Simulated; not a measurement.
# In_Si in SiO2 (P3_221): charge-transition levels and formation energies

Wanted: the transition levels of a substitutional impurity in SiO2 (P3_221), from a cell of 72 host atoms with 1 Si taken out and 1 In put in.

Calculated with an electronic-structure code; place-levels on PBEsol runs: charge-transition levels and formation energies with image-charge correction and potential alignment at the atomic sites; PAW set soft_1.

## (1) The structure

The cell holds 72 atoms: 23 Si, 48 O and 1 In. Cell: a = 9.896 Å, b = 9.896 Å, c = 10.882 Å, α = 90.0°, β = 90.0°, γ = 120.0°. It derives from SiO2 (space group P3_221). Nearest the centre at fractional (0.265, 0.265, 0.500): In11 at 0.00 Å, O17 at 1.62 Å, O5 at 1.62 Å, O15 at 1.62 Å, O7 at 1.62 Å, Si10 at 3.08 Å, Si21 at 3.08 Å, Si3 at 3.08 Å.

Known beforehand: the electronic dielectric constant, (2.49, 2.49, 2.52), and the static one, (4.63, 4.63, 4.85), from a response run on this crystal (DFPT, PBEsol) at that run's own cell.

The cell's shortest repeat is 9.9 Å.

## (2) What was run first

A transition level is the Fermi level at which two charge states cost the same, so each charge needs its own total energy, at its own relaxed structure.

Each atom starts 0.05 Å or so off its site in a random direction: a symmetric start keeps its symmetry, and would miss off-centre moves and Jahn–Teller distortions. Forces are taken at one point at (¼, ¼, ¼). The cell holds 1 electron more than the neutral one, with a uniform background that keeps it neutral on the whole.

The sampling was tested on the host first: at the k-points planned (1x1x1 shifted 0.25 0.25 0.25) its energy lies 0.000 eV an atom from the dense-mesh value, under the bound of 0.02 eV set for this test; that bounds the host's error, not the defect's.

One of the inputs; charge, spin and start change from state to state.

Input file qm1.relax/input.yaml:

```yaml
crystal:
  lattice:
    - [9.89647401, 0.0, 0.0]
    - [-4.94823701, 8.5705979, 0.0]
    - [0.0, 0.0, 10.88248217]
  atoms:
    - { symbol: Si, position: [0.0, 0.23513139, 0.16666667] }
    - { symbol: Si, position: [0.26486861, 0.26486861, 0.0] }
    - { symbol: Si, position: [0.23513139, 0.0, 0.33333333] }
    - { symbol: O, position: [0.07267881, 0.36643258, 0.27399048] }
    - { symbol: O, position: [0.29375378, 0.42732119, 0.44065715] }
[... 1 atom line left out ...]
    - { symbol: O, position: [0.20624622, 0.13356742, 0.39267618] }
[... 1 atom line left out ...]
    - { symbol: O, position: [0.36643258, 0.07267881, 0.22600952] }
    - { symbol: Si, position: [0.0, 0.23513139, 0.66666667] }
    - { symbol: In, position: [0.26486861, 0.26486861, 0.5] }
[... 1 atom line left out ...]
    - { symbol: O, position: [0.07267881, 0.36643258, 0.77399048] }
[... 1 atom line left out ...]
    - { symbol: O, position: [0.13356742, 0.20624622, 0.60732382] }
[... 1 atom line left out ...]
    - { symbol: O, position: [0.42732119, 0.29375378, 0.55934285] }
    - { symbol: O, position: [0.36643258, 0.07267881, 0.72600952] }
[... 2 atom lines left out ...]
    - { symbol: Si, position: [0.23513139, 0.5, 0.33333333] }
[... 1 atom line left out ...]
    - { symbol: O, position: [0.29375378, 0.92732119, 0.44065715] }
[... 3 atom lines left out ...]
    - { symbol: O, position: [0.36643258, 0.57267881, 0.22600952] }
[... 8 atom lines left out ...]
    - { symbol: O, position: [0.36643258, 0.57267881, 0.72600952] }
[... 3 atom lines left out ...]
    - { symbol: O, position: [0.57267881, 0.36643258, 0.27399048] }
[... 5 atom lines left out ...]
    - { symbol: Si, position: [0.5, 0.23513139, 0.66666667] }
[... 2 atom lines left out ...]
    - { symbol: O, position: [0.57267881, 0.36643258, 0.77399048] }
[... 1 atom line left out ...]
    - { symbol: O, position: [0.63356742, 0.20624622, 0.60732382] }
[... 1 atom line left out ...]
    - { symbol: O, position: [0.92732119, 0.29375378, 0.55934285] }
[... 18 atom lines left out ...]
    - { symbol: O, position: [0.86643258, 0.57267881, 0.72600952] }
  host:
    repeats: [2, 2, 2]
    atoms:
      - { symbol: Si, position: [0.0, 0.47026278, 0.33333333] }
      - { symbol: Si, position: [0.52973722, 0.52973722, 0.0] }
      # ... 7 more atoms of the perfect host
total_charge: -1
basis:
  ecutwfc: 420
  xc_grid: 2
hamiltonian:
  xc: pbesol
  pseudopotentials: { kind: paw, paw: { folder: soft_1 }, xc_functional: pbe }
kpoints:
  mp_grid: { grid: [1, 1, 1], shift: [0.25, 0.25, 0.25] }
scf:
  occupations: { method: fixed }
  max_iter: 60
output:
  forces: true
  charged_corrections:
    epsilon: [2.49, 2.49, 2.52]
    static_epsilon: [4.63, 4.63, 4.85]
    defect_position: [0.264869, 0.264869, 0.5]
relax:
  f_tol: 0.02
  max_steps: 80
  random_displacement: { amplitude: 0.05, seed: 1199 }
checkpoint:
  write: "../qm1.relax.run"
  compress: false
  write_wavefunctions: true
  write_every: 100000
```

Run with:

```
$ dft run input.yaml --threads 4 --pin off --max-ram 7536MiB --backend cpu --events-out ev --progress --plain --runs-dir out
```

Defect states can disperse in a cell of this size, so the energy is taken again at a 2×2×2 shifted mesh, on the relaxed structure.

The run of this state that the levels use, under PBEsol:

Input file qm1.point/input.yaml:

```yaml
crystal:
  checkpoint: "../qm1.relax.run"
  host: checkpoint
total_charge: -1
basis:
  ecutwfc: 420
  xc_grid: 2
hamiltonian:
  xc: pbesol
  pseudopotentials: { kind: paw, paw: { folder: soft_1 }, xc_functional: pbe }
kpoints:
  mp_grid: { grid: [2, 2, 2], shift: [0.5, 0.5, 0.5] }
scf:
  occupations: { method: fermi_dirac, width: 0.01 }
  max_iter: 60
output:
  forces: true
  eigenvalues: true
  charged_corrections:
    epsilon: [2.49, 2.49, 2.52]
    static_epsilon: [4.63, 4.63, 4.85]
    defect_position: [0.264869, 0.264869, 0.5]
  eigenstates: { localisation: true }
  populations: true
  band_densities: [{ bands: [v1, v1] }, { bands: [c1, c1] }]
  write_density: true
  write_potential: true
  volumetric_format: npy
checkpoint:
  read: "../qm1.relax.run"
  write: "../qm1.point.run"
  compress: false
  write_wavefunctions: false
  write_every: 100000
```

Relaxations under PBEsol at one point at (¼, ¼, ¼); times on 4 threads of Arm Neoverse V1, shared host:

| charge | moment (μB) | occupations | outcome | steps | largest displacement against the far atoms (Å) | time |
| --- | --- | --- | --- | --- | --- | --- |
| −1 | 0 | fixed | converged | 7 | 0.56 | 91 s |
| 0 | 1 | fixed | converged | 8 | 0.55 | 5.8 min |

Single points under PBEsol at a 2×2×2 shifted mesh; times on 4 threads of Arm Neoverse V1, shared host:

| charge | moment (μB) | occupations | outcome | time |
| --- | --- | --- | --- | --- |
| −1 | 0 | fermi-dirac | converged | 85 s |
| 0 | 1 | fermi-dirac | converged | 6.1 min |

Distances (Å) from In11 to the nearest atoms after relaxation with PBEsol:

| charge | moment (μB) | 1. | 2. | 3. | 4. | 5. | 6. |
| --- | --- | --- | --- | --- | --- | --- | --- |
| −1 | 0 | O 1.99 | O 1.99 | O 2.01 | O 2.01 | Si 3.19 | Si 3.19 |
| 0 | 1 | O 2.00 | O 2.00 | O 2.01 | O 2.01 | Si 3.22 | Si 3.23 |

## (3) Placing the levels, PBEsol

A charged cell interacts with its images and the background, and its potential has another zero than the host's. place-levels removes the first by a point-charge model, screened by the static dielectric constant since the ions have relaxed around the charge, and the second by comparing potentials at atoms far from the defect.

The host is a run of the defect-free crystal in the same cutoffs, grids and k-points, so that basis and sampling errors cancel in part in the differences. Its band edges come from a run of the primitive cell that searches the zone for them. The host is run in a cell of 18 atoms on a matching mesh. Chemical potentials are energies per atom of Si (diamond) and In (body-centred tetragonal), run with the same functional and cutoff.

Input file levels.point.yaml:

```yaml
host:
  run: host.point.run
  levels_from: { run: edges.point.run }
states: [qm1.point.run, q0_M1.point.run]
geometry_from:
  qm1.point.run: qm1.relax.run
  q0_M1.point.run: q0_M1.relax.run
  host.point.run: host.relax.run
chemical_potentials:
  Si:
    energy: -621.49341
    dataset: <sha256 of the dataset>
  In:
    energy: -5525.471333
    dataset: <sha256 of the dataset>
epsilon: [2.49, 2.49, 2.52]
static_epsilon: [4.63, 4.63, 4.85]
vertical:
  - { from: qm1.point.run, to: qm1.point_neutral.run }
```

Run with:

```
$ dft place-levels levels.point.yaml -- --threads 4 --pin off --max-ram 7536MiB
```

Numbers of over 12 decimals in the logs are rounded to 6 here.

What it wrote:

```text
[... repeated set-up lines and file paths are left out, and long positions are rounded to six places ...]
(0/-1) 0.701 eV above the valence edge, 5.021 eV under the conduction edge
formation energy of charge 0: +7.530 eV with the Fermi level at the valence edge
formation energy of charge -1: +8.231 eV with the Fermi level at the valence edge
vertical -1 to 0: no energy, since no alignment is typed
  the change from vertical[0].from (qm1.point.run) to vertical[0].to (qm1.point_neutral.run): by its potential at epsilon [2.49, 2.49, 2.52] it stands at 0.269 0.269 0.500, with an rms radius of about 3.7 Å (1.8 1.8 2.7 Å across the planes of the cell's [...]
  edges by pbesol of host.levels_from (edges.point.run), its mesh sampled to repeats of 27.21 Å (the valence edge +0.040 eV and the conduction edge -0.390 eV from those of the host's own run), gap 5.722 eV; the host is sampled to repeats of 19.79 Å
  the defect's cells are sampled to repeats of 19.79 Å, like sampling
  charge 0: +0.000 eV for its dipole among its images, +0.000 omitted
  states[1] (q0_M1.point.run): levels filled in part (TS 0.011 eV): its energy is of no whole electron's
  charge -1: -46812.5144 eV with its correction of +0.201 eV, at epsilon [4.63, 4.63, 4.85], aligned at sites: +0.2453 eV, mean over 31 atomic sites at or beyond 4.95 Å from the defect at [0.2649, 0.2649, 0.5000], with +0.000000 for the charge's moments and [...]
  of states[1] (q0_M1.point.run): its displacements don't fall off away from the defect: farther atoms stand 0.088 Å off the host's places. [...]
  of states[0] (qm1.point.run): it parts from the run at its places by a charge that spreads by about 2.7 Å along one vector (1.9 Å or more is wide), by its potential at epsilon [2.49, 2.49, 2.52], taken for that of held ions (one typed too small widens it), [...]
  of vertical[0].from (qm1.point.run): its displacements don't fall off away from the defect: farther atoms stand 0.087 Å off the host's places. [...]
  vertical[0].to (qm1.point_neutral.run): levels filled in part (TS 0.013 eV): its energy is of no whole electron's
  of vertical[0].to (qm1.point_neutral.run): its displacements don't fall off away from the defect: farther atoms stand 0.087 Å off the host's places. [...]
```

Wall time 0.25 s (4 threads of Arm Neoverse V1, shared host).

Levels between the charges placed, in eV above the valence top:

|  | gap (eV) | (0/−1) |
| --- | --- | --- |
| PBEsol | 5.72 | 0.70 |

Corrections by state:

| charge | moment (μB) | image terms and alignment (eV) | band filling (eV) | ε used | over the lowest of its charge, as the program ranks them, band filling apart (eV) |
| --- | --- | --- | --- | --- | --- |
| 0 | 1.0 | 0.000 | - | - | 0.000 |
| −1 | 0.0 | 0.201 | - | principal values (4.63, 4.63, 4.85) | 0.000 |

The charged structures listed were also run neutral, and place-levels reads from each pair, by the potential or the spins, how wide the charge is by which they differ; that can be the carrier of either run.

| charge | rms radius (Å) | spread where it is widest against the cell (Å) | wide from (Å) | reading |
| --- | --- | --- | --- | --- |
| −1 | 3.7 | 2.71 | 1.88 | wide |

The neutral runs of these pairs need not share the spin of the lowest neutral state, and very wide values only mean spread over the cell.

From the program's caveats on the states, each cut to its opening words:

- charge 0 (1 μB): its displacements don't fall off away from the defect: farther atoms stand 0.088 Å off the host's places
- charge −1: it parts from the run at its places by a charge that spreads by about 2.7 Å along one vector (1.9 Å or more is wide), by its potential at epsilon [2.49, 2.49, [...]
- charge −1: its alignment with the host at atomic sites is doubtful: the mean over the far sites moves by -0.0659 eV from their farther parts to their nearer, more than [...]
- charge −1: its displacements don't fall off away from the defect: farther atoms stand 0.087 Å off the host's places

Chemical potentials of the elements' reference phases, run alike. Formation energy by charge state (elemental references; gap 5.72 eV):

| charge | at valence top (eV) | at conduction bottom (eV) | correction included (eV) |
| --- | --- | --- | --- |
| 0 | 7.53 | 7.53 | 0.00 |
| −1 | 8.23 | 2.51 | 0.20 |

| Fermi level (eV) | lowest formation energy (eV) |
| --- | --- |
| 0.00 | 7.53 |
| 0.52 | 7.53 |
| 1.04 | 7.19 |
| 1.56 | 6.67 |
| 2.08 | 6.15 |
| 2.60 | 5.63 |
| 3.12 | 5.11 |
| 3.64 | 4.59 |
| 4.16 | 4.07 |
| 4.68 | 3.55 |
| 5.20 | 3.03 |
| 5.72 | 2.51 |

## (4) Effect of the sampling

The relaxations' own energies give the levels at their sampling, for comparison.

Input file levels.relax_mesh.yaml:

```yaml
host:
  run: host.relax.run
  levels_from: { run: edges.relax.run }
states: [qm1.relax.run, q0_M1.relax.run]
chemical_potentials:
  Si:
    energy: -621.49341
    dataset: <sha256 of the dataset>
  In:
    energy: -5525.471333
    dataset: <sha256 of the dataset>
```

Run with:

```
$ dft place-levels levels.relax_mesh.yaml -- --threads 4 --pin off --max-ram 7536MiB
```

What it wrote:

```text
(0/-1) 0.696 eV above the valence edge, 5.026 eV under the conduction edge
formation energy of charge 0: +7.526 eV with the Fermi level at the valence edge
formation energy of charge -1: +8.222 eV with the Fermi level at the valence edge
  edges by pbesol of host.levels_from (edges.relax.run), its mesh sampled to repeats of 27.21 Å (the valence edge +0.052 eV and the conduction edge -0.810 eV from those of the host's own run), gap 5.722 eV; the host is sampled to repeats of 14.71 Å
[... the lines on each state left out ...]
```

It took 0.11 s on 4 threads.

Levels between neighbouring charges, in eV above the valence top:

|  | gap (eV) | (0/−1) |
| --- | --- | --- |
| one point at (¼, ¼, ¼) | 5.72 | 0.70 |
| a 2×2×2 shifted mesh | 5.72 | 0.70 |

Going from one point at (¼, ¼, ¼) to a 2×2×2 shifted mesh moves the levels that carry no band-filling term by up to 0.00 eV and formation energies against the elements by up to 0.01 eV.

## (5) Summary of results

```yaml
gap_of_the_host: 5.72 eV (PBEsol)
level_0_minus_1: 0.70 eV above the valence top
lowest_of_the_charges_placed_just_above_the_valence_top_0p02_ev: 0
lowest_of_the_charges_placed_just_below_the_conduction_bottom_0p02_ev: −1
lowest_formation_energy_at_mid_gap_of_the_charges_run_elemental_references: 5.37 eV
```

**Reading.** Of the charges placed (−1 and 0), the lowest changes at 0.70 eV (0/−1) above the valence top, in a gap of 5.72 eV. Charges above 0 and below −1 were not placed, so these runs say nothing of levels that involve them. States placed: 0 at 1 μB; −1 at 0 μB. Other spin states or structures, where not listed, weren't placed. In is taken at its element; compounds, which aren't counted here, bound the chemical potentials and would shift these formation energies. Going from one point at (¼, ¼, ¼) to a 2×2×2 shifted mesh moves the levels that carry no band-filling term by up to 0.00 eV and formation energies against the elements by up to 0.01 eV. The program doubts the alignment of potentials for at least one state, a sign that the cell is small. Limits: PBEsol makes the gap too small and tends to spread out bound carriers; where a gas molecule sets a chemical potential or the host's formation energy, its binding is uncorrected; spin–orbit coupling, which can matter with heavy atoms, is left out.

[Logs are printed without paths, hosts, clocks, repeated set-up lines and the standing remarks that a program may print on its own settings, such as how far it seeks lower states.]

[Hosts, paths, dates, database ids (printed as entryN), source tags and the programs' standing remarks are cut or masked in the printed files.]

[Where a table of states has a column of steps, it counts the stored structures, which are thinned; the runs took as many ionic steps or more.]

[A defect's name tells the site on which it was built; relaxed atoms can leave that site.]

[For some hosts the program warned that the k-mesh of the response run may be too coarse for force constants and the static dielectric constant; such warnings are not shown here.]
